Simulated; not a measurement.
**What other settings do to the phonons of TmSb (Fm-3m)**

Which inputs matter for the phonons of TmSb (Fm-3m), and which break the run?

Calculated with an electronic-structure code; DFT LDA, scalar-relativistic, plane waves, PAW.

The database entry behind the starting cell differs from later determinations by our own check (an axis about 0.4 % long against later determinations), so it need not match the best structure at ambient conditions.

In doubt: a part-filled 4f shell, where there is one, can sit in one of many states, so energies may not be the lowest and differences between runs may mislead; derivatives with an open 4f shell can jump between states, which bears on forces and vibrations.

**1. The structure**

Symmetry: Fm-3m, No. 225, cubic system. The conventional cell has a = 6.041 Å, b = 6.041 Å, c = 6.041 Å, α = 90.00°, β = 90.00°, γ = 90.00°. Nearest to Tm lie 6 Sb at 3.02 Å. Nearest to Sb lie 6 Tm at 3.02 Å. Farther neighbours are not listed.

**2. Linear response at the zone centre**

The cell comes from relaxations at this level that are not shown. The zone centre comes first: it holds the modes that light can see, as far as symmetry allows. No field response is asked, since the mesh shows no gap.

input.yaml reads:

```yaml
crystal:
  lattice:
    - [0.0, 3.0207493261, 3.0207493261]
    - [3.0207493261, 0.0, 3.0207493261]
    - [3.0207493261, 3.0207493261, 0.0]
  atoms:
    - { symbol: Tm, position: [0.5, 0.5, 0.5], spin: 1.56 }
    - { symbol: Sb, position: [0.0, 0.0, 0.0] }
kpoints:
  mp_grid: { grid: [12, 12, 12] }
hamiltonian:
  xc: lda
scf:
  occupations: { method: gaussian, width: 0.15 }
output:
  eigenvalues: true
  populations: true
magnetization:
  spin_polarized: true
phonons:
  method: dfpt
```

On the command line:

```
> dft run input.yaml --threads 4 --pin off --max-ram 14336MiB --backend cpu --events-out ev --progress --plain --runs-dir out
```

Numbers of over 12 decimals in the logs are rounded to 6 here.

Output:

```text
Tm: projections on atomic orbitals take those of the free atom [Kr 4d10] 4f13 5s2 5p6 5d0 6s2, of charge +0.00 (hamiltonian.pseudopotentials.projection_atoms); the dataset's partial waves leave at most 2.0e-4 of an orbital's norm unspanned inside its sphere
Engine: dft, aarch64-unknown-linux-gnu
Pseudopotentials: kind: paw
Pseudopotential: Tm, paw, valence charge 23, recommended cutoff 420 eV (normal), Tm.paw
Pseudopotential: Sb, paw, valence charge 15, recommended cutoff 420 eV (normal), Sb.paw
Functional definition: SPW92
  exchange = slater_x
  correlation = pw_c
Crystal: 2 atoms, lattice volume = 55.128 Å³
Basis set: ecut = 420 eV, 1067 PW (Γ), exchange–correlation on 60×60×60 points (8 copies of the dense FFT grid, shifted against one another)
Bands: 24, of which v1, the nominal top of the filled ones, is band 19 counted from 1 (18 counted from 0)
Symmetry: 48 space group operations
Space group: Fm-3m (ITA 225), of the structure as read, at distance tolerance 3.8e-5 Å
Magnetic group: BNS 225.116 (UNI 1618), of the structure as read, at distance tolerance 3.8e-5 Å
k-points: 72 of 1728
Non-local potential: Tm, projectors of the file, l = 0: 3, l = 1: 2, l = 2: 2, l = 3: 3
Non-local potential: Sb, projectors of the file, l = 0: 2, l = 1: 2, l = 2: 2, l = 3: 2
PAW form: soft (Blöchl's): semilocal exchange-correlation on the pseudo side does not see the compensation charge
PAW frozen core: Tm, regenerated for the run's functional, and the local potential with it (the file was generated under x = pbe(κ = 0.804, μ = 0.219515), c = pbe(β = 0.066725))
PAW frozen core: Sb, regenerated for the run's functional, and the local potential with it (the file was generated under x = pbe(κ = 0.804, μ = 0.219515), c = pbe(β = 0.066725))
PAW one-centre angular grid: Tm, 590 points (default); XC on 64 Gauss nodes
PAW one-centre angular grid: Sb, 590 points (default); XC on 64 Gauss nodes
Initial density: superposition of atomic densities (chi_scale 0.1, normalization cell, long waves kept (reshape's long-wave potential 0.00 eV rms))
Starting moments: Σ|m| = 1.56 μB on 1 of 2 sites
Initial wavefunctions: pseudopotential atomic-orbital guess
Functional: x = slater, c = lda
SCF 1 converged in 15 iterations: F = -19020.008924 eV  dr2 = 2.41e-10
  greatest PAW one-centre occupation: 0.998 electrons in one spin orbital (limit 2), on the Sb atom at site 1 (counted from 0), in its partial waves of l = 2
a single point of the input's cell can leave the moments in the input for a lower state (scf.lower_state_search): this run first made a single point of its cell. This run's own SCFs start from the density of the state that the single point found, with the moments in the input. The single point stayed on the moments in the input.
k-points: 163 of 1728 (irreducible under 8 space group operations, time reversal used)
Initial density: read from a saved state, or passed on in memory by an earlier SCF of this step, an earlier step, the calling program or the single point that the run made first
Stability of the state it starts from, as read at its close in the collinear treatment: not read negative (Ritz values of 1 − χ₀K, real part plus size of imaginary part, from 0.24 to 0.32, by its mixing steps under the symmetry group of the SCF that read it); its run was given moments
Starting moments: Σ|m| = 1.56 μB on 1 of 2 sites; this step starts from the density that it was given
iter 1 solved again at ethr=4.42e-8 eV; its pass at ethr=3.10e-3 eV (dr2=1.68e-5 eV) is discarded
SCF iter   1: F=—  HF=-19020.008924 eV  |F-HF|=—  |Δ(HF+E_count)|=         —  Δρ=1.08e-6 (↑6.87e-7 ↓1.08e-6)  dr2=6.47e-10  dr2_m=5.60e-11  M=1.497 μB ∫|m|=1.497 μB  β_m=0.65  ethr=4.42e-8  ⟨swp⟩=4.5  Hψ=65000  notcnv=0
eigensolver tolerance schedule: the retry pair's looser diagonalisation over-reported the residual by 25963.60 of it (diagonalisation noise at 0.59 of the residual, at the tolerance the schedule requests for it); recorded, not acted on — ethr = c·dr2/N_el stays at c = 1.0e-1
preconditioner: auto → Kerker (q_TF=auto, 2.564 Å⁻¹)  [metal: Δε(μ)=0.003 eV  Ē_g=15.893 eV  σ=0.150 eV  W_gap=0.01  n_scr=14 (ndim 8)  ℏωp=30.0 eV  f_vac=0.000  D(μ)=14.53/eV (n_scr^D=330)]
spin=Collinear: Kerker preconditioning applied to the charge; magnetization (m = ρ↑ − ρ↓) channel mixes plain (no charge-response kernel on spin).
SCF iter   2: F=—  HF=-19020.008924 eV  |F-HF|=—  |Δ(HF+E_count)|=   3.81e-7  Δρ=1.29e-6 (↑7.17e-7 ↓1.29e-6)  dr2=1.18e-9  dr2_m=5.00e-11  M=1.497 μB ∫|m|=1.497 μB  β_m=0.30  ethr=1.70e-12  ⟨swp⟩=4.7  Hψ=27570  notcnv=0
SCF iter   3: F=—  HF=-19020.008924 eV  |F-HF|=—  |Δ(HF+E_count)|=  7.28e-10  Δρ=3.94e-7 (↑2.40e-7 ↓3.94e-7)  dr2=9.31e-11  dr2_m=6.36e-12  M=1.497 μB ∫|m|=1.497 μB  β_m=0.33  ethr=1.70e-12  ⟨swp⟩=2.0  Hψ=14157  notcnv=0
SCF iter   4: F=—  HF=-19020.008924 eV  |F-HF|=—  |Δ(HF+E_count)|=  4.37e-11  Δρ=1.95e-7 (↑1.42e-7 ↓1.95e-7)  dr2=2.48e-11  dr2_m=1.82e-12  M=1.497 μB ∫|m|=1.497 μB  β_m=0.67  ethr=1.00e-12  ⟨swp⟩=2.3  Hψ=9933  notcnv=0
SCF iter   5: F=—  HF=-19020.008924 eV  |F-HF|=—  |Δ(HF+E_count)|=  7.28e-12  Δρ=1.27e-7 (↑9.58e-8 ↓1.27e-7)  dr2=1.04e-11  dr2_m=6.83e-13  M=1.497 μB ∫|m|=1.497 μB  β_m=0.83  ethr=1.00e-12  ⟨swp⟩=1.0  Hψ=7824  notcnv=0
SCF iter   6: F=—  HF=-19020.008924 eV  |F-HF|=—  |Δ(HF+E_count)|=  1.46e-11  Δρ=2.06e-7 (↑7.82e-8 ↓2.06e-7)  dr2=2.21e-11  dr2_m=3.65e-12  M=1.497 μB ∫|m|=1.497 μB  β_m=0.92  ethr=1.00e-12  ⟨swp⟩=1.1  Hψ=7969  notcnv=0
SCF iter   7: F=—  HF=-19020.008924 eV  |F-HF|=—  |Δ(HF+E_count)|=  7.28e-12  Δρ=6.37e-8 (↑5.68e-8 ↓6.37e-8)  dr2=1.06e-12  dr2_m=1.27e-12  M=1.497 μB ∫|m|=1.497 μB  β_m=0.83  ethr=1.00e-12  ⟨swp⟩=1.1  Hψ=8100  notcnv=0
SCF iter   8: F=—  HF=-19020.008924 eV  |F-HF|=—  |Δ(HF+E_count)|=  7.28e-12  Δρ=5.05e-8 (↑1.55e-8 ↓5.05e-8)  dr2=6.37e-13  dr2_m=4.86e-13  M=1.497 μB ∫|m|=1.497 μB  β_m=0.91  ethr=1.00e-12  ⟨swp⟩=1.0  Hψ=7826  notcnv=0
SCF iter   9: F=—  HF=-19020.008924 eV  |F-HF|=—  |Δ(HF+E_count)|=  1.46e-11  Δρ=4.68e-8 (↑1.20e-8 ↓4.68e-8)  dr2=9.77e-13  dr2_m=1.95e-13  M=1.497 μB ∫|m|=1.497 μB  β_m=0.88  ethr=1.00e-12  ⟨swp⟩=1.0  Hψ=7827  notcnv=0
SCF iter  10: F=-19020.008924 eV  HF=-19020.008924 eV  |F-HF|=7.28e-12  |Δ(HF+E_count)|=  1.46e-11  Δρ=1.12e-8 (↑2.75e-9 ↓1.12e-8)  dr2=1.93e-14  dr2_m=1.95e-14  M=1.497 μB ∫|m|=1.497 μB  ethr=1.00e-12  ⟨swp⟩=5.1  Hψ=40306  notcnv=0
SCF 2 converged in 10 iterations: F = -19020.008924 eV  dr2 = 1.93e-14
DFPT response loops at Γ: preconditioner auto → Kerker (q_TF=auto, 2.564 Å⁻¹) (partly filled bands, converged f_vac=0.000); β = 1.00, the filter's whole step (`scf.mixing.beta` (0.30) is not read by the response loops under this deck's `scf.mixing.preconditioner`; to damp them name `kerker` or `kerker_dos`, under which they read `scf.mixing.beta`, and type it under 1.00, their step now; both keys bind the ground state too); Broyden in place of MSR1
SCF converged after 10 iterations
Magnetization: 1.4970 μB (19.7485 up, 18.2515 down)
Absolute magnetization: 1.4971 μB (∫|ρ↑−ρ↓|, with the PAW one-centre terms)
Spin contamination: 0.0289 ħ² per cell (⟨S²⟩ above its minimum at these occupations)
Per-site moments (μB) at R_I (Å): [(1.422202, 1.246059), (0.030133, 1.246059)]
Free energy (F): -19020.008924 eV
Harris-Foulkes:  -19020.008924 eV  (|F-HF|=7.28e-12)
Internal energy: -19019.845437 eV  (E = F + TS)
E sigma→0 (E₀):  -19019.927181 eV
Entropy (-TS):   -0.163487 eV (-81.744 meV/atom)
Fermi energy:    11.215877 eV
--- Per-component energies (eV) ---
  E_band       = -121.182789
  E_kinetic    = 569.119962
  E_local      = -7627.705376  (includes V_loc(G=0)·N_el)
  E_nonlocal   = 1853.397069
  E_hartree    = 3258.799945
  E_xc         = -306.256342
  E_vxc        = -297.218308  (∫ρ·V_xc dr)
  E_paw        = -11753.921549  (= ΣΔE_a)
  E_vpaw       = -1136.376036  (= ΣTr[D̂ρ^β])
  E_aug_tail   = -0.000001  (compensation charges beyond the density's cutoff)
  E_ewald      = -5015.865743
  E_core_change = 2.586597  (= ΣΔE_core)
  E_smearing   = -0.163487  (= −TS)
  E_closure    = 0.000000  (closes the sum)
  Σ components = -19020.008924   (vs F -19020.008924, Δ=0.00e0)
--- Band table (eV; the first three rows and the last of 326) ---
  k-point 0 ↑: bands = [... 15 lower, 10.0451, 10.0516, 12.8921, 12.8921, 12.8921, 13.5475, 13.5475, 13.5475, ... 1 higher]
  k-point 1 ↑: bands = [... 15 lower, 10.0452, 10.0531, 12.0481, 12.4082, 12.4082, 13.7307, 13.7307, 13.8733, ... 1 higher]
  k-point 2 ↑: bands = [... 15 lower, 10.0456, 10.0568, 10.9048, 11.7045, 11.7045, 14.0357, 14.0385, 14.0385, ... 1 higher]
  k-point 162 ↓: bands = [... 15 lower, 11.0912, 11.0912, 11.0945, 11.1162, 11.1966, 15.0516, 15.0516, 15.1608, ... 1 higher]
--- Phonons (Γ-DFPT): 2 representative perturbations + reference, on 163 of 1728 k-points (Σ response iterations 6) ---
  k mesh reduced under 8 symmetry operations, with k and −k counted as one. Each operation leaves every solved perturbation unchanged. A smaller set is not used because it would not reduce the number of displacements times k-points to solve
  ASR residual: 4.648e-5 → 0.000e0 eV/Å²; symmetrization residual: 6.044e-5 eV/Å²
  ASR residual per site (eV/Å²): 1.21e-5 4.65e-5
  Γ frequencies (cm⁻¹): 0.00 0.00 0.00 145.45 145.45 145.45
  non-analytic LO–TO correction: not included (Born effective charges unavailable; polar crystals: no LO–TO splitting at Γ)
--- Löwdin populations: 2 sites ---
  site symbol       q [e]    m [muB]
     0     Tm     23.2067     1.4134
     1     Sb     14.7533     0.0792
  spilling = 0.001053 (of n_electrons = 38.000000)
```

It took 39 s on 4 threads of Arm Neoverse V1, shared host; peak memory 1.4 GiB; 2.4 min of CPU time.

Numbers from this step:

- magnetization: 1.497 μB
- absolute magnetization: 1.497 μB
- site moments: 1.422, 0.03013 μB
- volume per atom: 27.56 Å³
- gap on the k-mesh: 0 eV
- sum-rule residual before enforcement: 4.65e-5 eV/Å²
- point group: m-3m
- highest optical mode at the zone centre (no LO-TO term): 145.4 cm⁻¹
- lowest optical zone-centre mode: 145.4 cm⁻¹

Patterns of degenerate modes are one choice out of their space. Modes at Γ, with each element's share of the kinetic energy:

```csv
mode,frequency (cm⁻¹),symmetry,Tm %,Sb %
1,0.0,acoustic,58,42
2,0.0,acoustic,58,42
3,0.0,acoustic,58,42
4,145.4,T1u,42,58
5,145.4,T1u,42,58
6,145.4,T1u,42,58
```

Displacements in mode 6 (145.4 cm⁻¹), the largest set to 1:
```
Tm1  0.00  0.00 -0.72
Sb2  0.00  0.00  1.00
```

Before it was imposed, the acoustic sum rule was missed by 4.6e-5 eV/Å². Small misses are needed for a sound result but don't prove that mesh and cutoff are converged. The lowest optical mode is real, 145 cm⁻¹.

**3. The dispersion**

Stability and thermal properties need the whole zone. Linear response on a 4×4×4 q mesh gives force constants as far as a supercell of that size would.

Edit input.yaml of step 2 so:

```diff
@@ -21 +21,8 @@
   method: dfpt
+  qmesh: [4, 4, 4]
+  temperatures: { t_max: 1000, t_step: 50 }
+  qpath:
+    path:
+      - [[0.0, 0.0, 0.0], [0.5, 0.0, 0.5], [0.625, 0.25, 0.625]]
+      - [[0.375, 0.375, 0.75], [0.0, 0.0, 0.0], [0.5, 0.5, 0.5], [0.5, 0.25, 0.75], [0.5, 0.0, 0.5]]
+    npoints: 10
```

Output:

```text
[...]
Crystal: 2 atoms, lattice volume = 55.128 Å³
Basis set: ecut = 420 eV, 1067 PW (Γ), exchange–correlation on 60×60×60 points (8 copies of the dense FFT grid, shifted against one another)
Bands: 24, of which v1, the nominal top of the filled ones, is band 19 counted from 1 (18 counted from 0)
Symmetry: 48 space group operations
[...]
k-points: 72 of 1728
[...]
Starting moments: Σ|m| = 1.56 μB on 1 of 2 sites
[...]
SCF 1 converged in 15 iterations: F = -19020.008924 eV  dr2 = 2.41e-10
[...]
SCF iter   8: F=-19020.008924 eV  HF=-19020.008924 eV  |F-HF|=1.09e-11  |Δ(HF+E_count)|=  3.64e-12  Δρ=1.18e-7 (↑5.09e-8 ↓1.18e-7)  dr2=7.39e-12  dr2_m=9.71e-13  M=1.497 μB ∫|m|=1.497 μB  ethr=1.00e-12  ⟨swp⟩=5.0  Hψ=17092  notcnv=0
SCF 2 converged in 8 iterations: F = -19020.008924 eV  dr2 = 7.39e-12
[...]
SCF iter  10: F=-19020.008924 eV  HF=-19020.008924 eV  |F-HF|=7.28e-12  |Δ(HF+E_count)|=  3.64e-12  Δρ=1.26e-7 (↑1.74e-8 ↓1.26e-7)  dr2=7.59e-12  dr2_m=1.62e-12  M=1.497 μB ∫|m|=1.497 μB  ethr=1.00e-12  ⟨swp⟩=2.6  Hψ=10637  notcnv=0
SCF 3 converged in 10 iterations: F = -19020.008924 eV  dr2 = 7.59e-12
phonons: the bands overlap, so this run is a metal and interpolates without the dipole-dipole term. If the crystal is really an insulator or semiconductor, its LO-TO splitting is missing
NSCF: frozen V_eff on 72 k-points
[...]
DFPT response loops at q = (0, 0, 0) (fractional): preconditioner auto → Kerker (q_TF=auto, 2.564 Å⁻¹) (partly filled bands, converged f_vac=0.000); β = 1.00, the filter's whole step (`scf.mixing.beta` (0.30) is not read by the response loops under this deck's `scf.mixing.preconditioner`; to damp them name `kerker` or `kerker_dos`, under which they read `scf.mixing.beta`, and type it under 1.00, their step now; both keys bind the ground state too); Broyden in place of MSR1
[...]
SCF converged after 8 iterations
Magnetization: 1.4970 μB (19.7485 up, 18.2515 down)
Absolute magnetization: 1.4971 μB (∫|ρ↑−ρ↓|, with the PAW one-centre terms)
[...]
Per-site moments (μB) at R_I (Å): [(1.422203, 1.246059), (0.030133, 1.246059)]
Free energy (F): -19020.008924 eV
[...]
Internal energy: -19019.845437 eV  (E = F + TS)
E sigma→0 (E₀):  -19019.927181 eV
Entropy (-TS):   -0.163487 eV (-81.743 meV/atom)
Fermi energy:    11.215878 eV
[...]
--- Band table (eV; the first three rows and the last of 144) ---
  k-point 0 ↑: bands = [... 15 lower, 10.0451, 10.0516, 12.8921, 12.8921, 12.8921, 13.5475, 13.5475, 13.5475, ... 1 higher]
  k-point 1 ↑: bands = [... 15 lower, 10.0452, 10.0531, 12.0481, 12.4082, 12.4082, 13.7307, 13.7307, 13.8733, ... 1 higher]
  k-point 2 ↑: bands = [... 15 lower, 10.0456, 10.0568, 10.9048, 11.7045, 11.7045, 14.0357, 14.0385, 14.0385, ... 1 higher]
  k-point 71 ↓: bands = [... 15 lower, 11.0912, 11.0912, 11.0945, 11.1162, 11.1966, 15.0516, 15.0516, 15.1608, ... 1 higher]
--- Phonons (Γ-DFPT): 2 representative perturbations + reference (Σ response iterations 6) ---
  ASR residual: 3.236e-4 → 0.000e0 eV/Å²; symmetrization residual: 3.618e-5 eV/Å²
  ASR residual per site (eV/Å²): 3.24e-4 7.81e-5
  Γ frequencies (cm⁻¹): 0.00 0.00 0.00 145.45 145.45 145.45
--- Phonons (arbitrary-q DFPT): 8 irreducible q on the 4×4×4 mesh ---
  q = [0.0000, 0.0000, 0.0000] (star 1, of the zone-centre solve; hermiticity 1.31e-5, symmetrization 6.71e-12): -0.00 -0.00 0.00 145.45 145.45 145.45
  q = [0.0000, 0.0000, 0.2500] (star 8, 2 solved perturbations on 936 of 1728 k-point pairs; hermiticity 2.34e-5, symmetrization 3.00e-12): 55.17 55.17 64.49 134.37 134.37 134.65
[...]
q = [0.0000, 0.2500, 0.2500] (star 6, 4 solved perturbations in 1608 linear systems a pass and spin channel, the states on 510 of 1728 k-point pairs; hermiticity 2.22e-5, symmetrization 6.71e-13): 28.97 28.97 98.49 110.92 146.69 146.69
[...]
sum rule: each row above includes the acoustic sum rule's correction from the zone centre's row sums; it moved no ω² by more than (0.72 cm⁻¹)²
  mesh force constants: q→R imaginary residual 6.31e-18; ASR residual 3.236e-4 → 0.000e0 eV/Å²; symmetrization residual 3.553e-15 eV/Å²
  interpolated dispersion: 62 rows × 6 modes
  density of states and harmonic sums: on the 20×20×20 q-mesh, interpolated from the force constants of a 4×4×4 supercell (no non-analytic term)
  largest difference from the sums on the solved wave vectors: F 1.58e-2 eV, S 1.98e-5 and C_V 4.01e-6 eV/K
  zero-point energy: 0.036993 eV/cell   skipped modes (ω ≤ 0): 3   left out of the sums: 6.25e-5 of the cell's modes: C_V's classical limit lies that fraction below 3 k_B per atom; for a crystal, a wire or a layer, F and S can be off by more, and a phonons.interpolated_qmesh denser along its periods is the remedy for the sampling
--- Löwdin populations: 2 sites ---
  site symbol       q [e]    m [muB]
     0     Tm     23.2067     1.4134
     1     Sb     14.7533     0.0792
  spilling = 0.001053 (of n_electrons = 38.000000)
```

Wall time 24 min (4 threads); peak memory 8.4 GiB.

This step gave:

| Quantity | Value |
| --- | --- |
| sum-rule residual before enforcement | 3.24e-4 eV/Å² |
| lowest frequency on the path | 0 cm⁻¹ |
| highest frequency on the path or at a solved wavevector | 148.4 cm⁻¹ |
| mean frequency | 99.5 cm⁻¹ |
| Debye temperature (second moment) | 197 K |
| logarithmic mean frequency | 90.7 cm⁻¹ |
| lowest mode on the q mesh (acoustic modes at Γ apart) | 28.97 cm⁻¹ |
| zero-point energy per atom | 18.5 meV |
| heat capacity at 300 K | 24.41 J/(mol atoms K) |
| vibrational entropy at 300 K | 45.97 J/(mol atoms K) |

Frequencies (cm⁻¹) solved at each irreducible wavevector; negative means imaginary. Frequencies by wavevector, by row:

| q in reciprocal lattice units | star | mode 1 | mode 2 | mode 3 | mode 4 | mode 5 | mode 6 |
| --- | --- | --- | --- | --- | --- | --- | --- |
| 0 0 0 | 1 | 0 | 0 | 0 | 145.4 | 145.4 | 145.4 |
| 0 0 0.25 | 8 | 55.2 | 55.2 | 64.5 | 134.4 | 134.4 | 134.7 |
| 0 0 -0.5 | 4 | 95.1 | 95.1 | 107.7 | 111.1 | 111.1 | 113.9 |
| 0 0.25 0.25 | 6 | 29 | 29 | 98.5 | 110.9 | 146.7 | 146.7 |
| 0 0.25 -0.5 | 24 | 64.6 | 66.5 | 72.5 | 134.1 | 134.7 | 136.5 |
| 0 0.25 -0.25 | 12 | 39.5 | 94.8 | 102.8 | 109 | 112 | 146.9 |
| 0 -0.5 -0.5 | 3 | 43.4 | 43.4 | 52.5 | 146.4 | 146.4 | 148.4 |
| 0.25 -0.5 -0.25 | 6 | 46.9 | 46.9 | 99.1 | 109.1 | 147.3 | 147.3 |

Symmetry leaves 8 wavevectors to solve. The lowest mode among them, the acoustic zeros apart, lies at q = (0, 0.25, 0.25) and is real, 29.0 cm⁻¹.

[end of part 1 of 2]

[Logs are printed without paths, hosts, clocks, repeated set-up lines and the standing remarks that a program may print on its own settings, such as how far it seeks lower states.]

[Hosts, paths, dates, database ids (printed as entryN), source tags and the programs' standing remarks are cut or masked in the printed files.]
